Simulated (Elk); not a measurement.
# Optical conductivity and Kerr rotation of Mn3ZnC, part 2 of 2

How strongly does Mn3ZnC turn reflected light?

Elk 11.2.3 (patched build); LDA (Perdew-Wang); all-electron APW+lo, Dirac cores, scalar-relativistic bands with second-variational spin-orbit coupling.

So far. Step 2 (Ground state with spin–orbit coupling): After 30 cycles the largest moment stands at 2.03 μB.

## (4) Optics with a broadening of 0.20 eV

The broadening stands for the lifetime of the excited states; it lowers and widens the peaks.

elk.in reads:

```
tasks
  121
  122

xctype
  3

rgkmax
  7.0

nempty
  14

swidth
  0.0075

reducebf
  0.5

epsengy
  1e-05

maxscl
  100

lmaxi
  3

spinpol
  .true.

spinorb
  .true.

cmagz
  .true.

intraband
  .false.

sppath
  './'

avec
  7.32370351585 0.00000000000 0.00000000000
  0.00000000000 7.32370351585 0.00000000000
  0.00000000000 0.00000000000 7.32370351585

atoms
  3
  'Mn.in'
  3
  0.0000000000 0.5000000000 0.5000000000   0.000000 0.000000 -0.000105
  0.5000000000 0.5000000000 0.0000000000   0.000000 0.000000 -0.000105
  0.5000000000 0.0000000000 0.5000000000   0.000000 0.000000 -0.000105
  'Zn.in'
  1
  0.0000000000 0.0000000000 0.0000000000   0.000000 0.000000 0.000000
  'C.in'
  1
  0.5000000000 0.5000000000 0.5000000000   0.000000 0.000000 0.000000

ngridk
  10 10 10

wplot
  240 100 0
  0.00000 0.30000

optcomp
  1 1
  1 2
  3 3
```

Started as:

```sh
$ OMP_NUM_THREADS=4 elk
```

Log:

```text
┌─────────────────────────────────┐
│ Elk code version 11.2.3 started │
└─────────────────────────────────┘

┌────────────────────┐
│ Current task : 121 │
└────────────────────┘

Info(checkmt): changed muffin-tin radius of species 1 (Mn) from   2.4000 to   2.0639
Info(checkmt): changed muffin-tin radius of species 3 (C) from   1.8000 to   1.5479

Info(dielectric):
 dielectric tensor written to EPSILON_ij.OUT
 optical conductivity written to SIGMA_ij.OUT
 for components
  i = 1, j = 1
  i = 1, j = 2
  i = 3, j = 3

┌────────────────────┐
│ Current task : 122 │
└────────────────────┘

Warning(chksvso): spin-orbit splittings by the second variation are low [figures from our tests cut]: local-orbitals by j (lorbdm 7 and 8, zora) mend levels alone

Info(dielectric):
 dielectric tensor written to EPSILON_ij.OUT
 optical conductivity written to SIGMA_ij.OUT
 for components
  i = 1, j = 1
  i = 1, j = 2

Info(moke):
 complex Kerr angle in degrees written to KERR.OUT

┌──────────────────┐
│ Elk code stopped │
└──────────────────┘
```

Run time: 1.8 min. Hardware: 4 threads of Arm Neoverse V1, shared host; peak memory 0.05 GiB; 7.1 min of CPU time.

Intraband term left out, so in a metal the low energies lack the Drude part. The polar Kerr angle by photon energy; values in degrees:

| photon energy (eV) | rotation | ellipticity |
| --- | --- | --- |
| 0.0 | 0 | 0 |
| 0.2 | 0.407 | -0.0484 |
| 0.4 | 0.378 | 0.0919 |
| 0.6 | 0.288 | 0.104 |
| 0.8 | 0.271 | 0.0805 |
| 1.0 | 0.267 | 0.0546 |
| 1.2 | 0.294 | 0.0677 |
| 1.4 | 0.300 | 0.0846 |
| 1.6 | 0.300 | 0.109 |
| 1.8 | 0.300 | 0.133 |
| 2.0 | 0.283 | 0.180 |
| 2.2 | 0.213 | 0.175 |
| 2.4 | 0.232 | 0.141 |
| 2.6 | 0.229 | 0.163 |
| 2.8 | 0.254 | 0.160 |
| 3.0 | 0.261 | 0.224 |
| 3.2 | 0.217 | 0.299 |
| 3.4 | 0.103 | 0.328 |
| 3.6 | -0.0197 | 0.263 |
| 3.8 | -0.0196 | 0.110 |
| 4.0 | 0.0761 | 0.0568 |
| 4.2 | 0.149 | 0.0893 |
| 4.4 | 0.164 | 0.178 |
| 4.6 | 0.0769 | 0.206 |
| 4.8 | 0.0528 | 0.172 |
| 5.0 | 0.0256 | 0.174 |
| 5.2 | -0.0179 | 0.116 |
| 5.4 | 0.00641 | 0.0661 |
| 5.6 | 0.0356 | 0.0354 |
| 5.8 | 0.0707 | 0.0320 |
| 6.0 | 0.103 | 0.0324 |
| 6.2 | 0.127 | 0.0597 |
| 6.4 | 0.147 | 0.0810 |
| 6.6 | 0.146 | 0.124 |
| 6.8 | 0.125 | 0.179 |
| 7.0 | 0.0326 | 0.203 |
| 7.2 | -0.0264 | 0.118 |
| 7.4 | -0.00654 | 0.0673 |
| 7.6 | 0.0445 | 0.0353 |
| 7.8 | 0.0747 | 0.0786 |
| 8.0 | 0.00820 | 0.0989 |

Intraband term left out, so in a metal the low energies lack the Drude part. Optical conductivity against photon energy:

| photon energy (eV) | Re sigma xx (S/cm) | Im sigma xx (S/cm) | Re sigma xy (S/cm) | Im sigma xy (S/cm) | Re sigma zz (S/cm) | Im sigma zz (S/cm) |
| --- | --- | --- | --- | --- | --- | --- |
| 0.0 | 2070 | 0 | -167 | 0 | 2065 | 0 |
| 0.5 | 3051 | -1782 | -148 | -49.7 | 3051 | -1780 |
| 1.0 | 4943 | -1852 | -143 | -66.9 | 4942 | -1850 |
| 1.5 | 5755 | -711 | -108 | -134 | 5749 | -709 |
| 2.0 | 5868 | 310 | -26.1 | -159 | 5871 | 307 |
| 2.5 | 5161 | 636 | -5.67 | -102 | 5163 | 634 |
| 3.0 | 4437 | 715 | 10.7 | -88.9 | 4436 | 712 |
| 3.5 | 4169 | -306 | 32.1 | -60.4 | 4173 | -305 |
| 4.0 | 5564 | -774 | -11.8 | -28.0 | 5563 | -775 |
| 4.5 | 5474 | -153 | 11.5 | -69.5 | 5473 | -154 |
| 5.0 | 6925 | -1258 | 22.4 | -66.8 | 6926 | -1256 |
| 5.5 | 8581 | 1994 | 19.3 | -20.5 | 8581 | 1996 |
| 6.0 | 6573 | 3779 | 10.7 | -41.4 | 6571 | 3778 |
| 6.5 | 5101 | 3273 | 28.3 | -40.1 | 5101 | 3271 |
| 7.0 | 5163 | 2918 | 50.1 | -12.6 | 5165 | 2921 |
| 7.5 | 4907 | 3710 | 10.7 | -1.74 | 4906 | 3707 |
| 8.0 | 3716 | 3536 | 17.8 | 3.32 | 3719 | 3536 |

## (5) Optics with a broadening of 0.11 eV

The broadening stands for the lifetime of the excited states; it lowers and widens the peaks.

elk.in: that of step 4 with these lines changed.

```diff
@@ -14,3 +14,3 @@
 swidth
-  0.0075
+  0.004
```

Started as:

```sh
$ OMP_NUM_THREADS=4 elk
```

Log:

```text
┌─────────────────────────────────┐
│ Elk code version 11.2.3 started │
└─────────────────────────────────┘

┌────────────────────┐
│ Current task : 121 │
└────────────────────┘

Info(checkmt): changed muffin-tin radius of species 1 (Mn) from   2.4000 to   2.0639
Info(checkmt): changed muffin-tin radius of species 3 (C) from   1.8000 to   1.5479

Info(dielectric):
 dielectric tensor written to EPSILON_ij.OUT
 optical conductivity written to SIGMA_ij.OUT
 for components
  i = 1, j = 1
  i = 1, j = 2
  i = 3, j = 3

┌────────────────────┐
│ Current task : 122 │
└────────────────────┘

Warning(chksvso): spin-orbit splittings by the second variation are low [figures from our tests cut]: local-orbitals by j (lorbdm 7 and 8, zora) mend levels alone

Info(dielectric):
 dielectric tensor written to EPSILON_ij.OUT
 optical conductivity written to SIGMA_ij.OUT
 for components
  i = 1, j = 1
  i = 1, j = 2

Info(moke):
 complex Kerr angle in degrees written to KERR.OUT

┌──────────────────┐
│ Elk code stopped │
└──────────────────┘
```

Wall time 1.8 min (4 threads); peak memory 0.05 GiB; 7 min of CPU time.

Intraband term left out, so in a metal the low energies lack the Drude part. Table of polar Kerr angle by photon energy; values in degrees:

| photon energy (eV) | rotation | ellipticity |
| --- | --- | --- |
| 0.00 | 0 | 0 |
| 0.25 | 0.490 | 0.0976 |
| 0.50 | 0.296 | 0.221 |
| 0.75 | 0.265 | 0.0859 |
| 1.00 | 0.241 | 0.0327 |
| 1.25 | 0.291 | 0.0845 |
| 1.50 | 0.309 | 0.101 |
| 1.75 | 0.316 | 0.125 |
| 2.00 | 0.317 | 0.218 |
| 2.25 | 0.156 | 0.142 |
| 2.50 | 0.274 | 0.177 |
| 2.75 | 0.238 | 0.110 |
| 3.00 | 0.283 | 0.233 |
| 3.25 | 0.220 | 0.381 |
| 3.50 | 0.0161 | 0.378 |
| 3.75 | -0.120 | 0.0889 |
| 4.00 | 0.0887 | -0.00877 |
| 4.25 | 0.198 | 0.0736 |
| 4.50 | 0.132 | 0.289 |
| 4.75 | 0.0429 | 0.163 |
| 5.00 | 0.0382 | 0.215 |
| 5.25 | -0.0540 | 0.0810 |
| 5.50 | -0.00756 | 0.0421 |
| 5.75 | 0.0684 | 0.0246 |
| 6.00 | 0.105 | 0.00938 |
| 6.25 | 0.114 | 0.0564 |
| 6.50 | 0.178 | 0.121 |
| 6.75 | 0.178 | 0.178 |
| 7.00 | 0.0161 | 0.276 |
| 7.25 | -0.0475 | 0.0576 |
| 7.50 | -0.0200 | -0.00628 |
| 7.75 | 0.112 | 0.0442 |
| 8.00 | -0.0367 | 0.165 |

## (6) The strongest peak

The largest local extreme of the rotation above 1.5 eV, for majority spin along +z:

| broadening (eV) | energy (eV) | rotation (°) | ellipticity (°) | rotation at 1.96 eV (°) |
| --- | --- | --- | --- | --- |
| 0.20 | 1.53 | 0.302 | 0.100 | 0.292 |
| 0.11 | 1.94 | 0.333 | 0.179 | 0.329 |

## (7) Outcome

```
net spin moment             : 6.21 μB a cell
strongest peak above 1.5 eV : 0.30° at 1.5 eV
rotation at 1.96 eV         : 0.29°
```

In words: Above 1.5 eV the rotation peaks at 1.53 eV, with 0.30° for majority spin along +z at a broadening of 0.20 eV. The run's majority spin points along +z; the magnetisation points the other way, and the angle changes sign with it. The intraband (Drude) term is left out, which matters in a metal: most under about 1.5 eV, and higher wherever the diagonal response is small. Between 0.3 and 1.5 eV the same spectrum reaches a larger 0.41° at 0.31 eV, where it is less sure. These are independent-particle spectra on a 10×10×10 mesh, not shown converged. A linearisation energy was not found in some loops, which can move the energies.

[Logs and program files are shortened in this print: banners, set-up blocks, solver, clock and traceback lines can be left out without a mark of their own.]

[Logs are printed without paths, hosts, clocks, repeated set-up lines and the standing remarks that a program may print on its own settings, such as how far it seeks lower states.]

[Hosts, paths, dates, database ids (printed as entryN), source tags and the programs' standing remarks are cut or masked in the printed files.]

[Where a cell is said to come from a database of computed structures, the database is the Materials Project.]
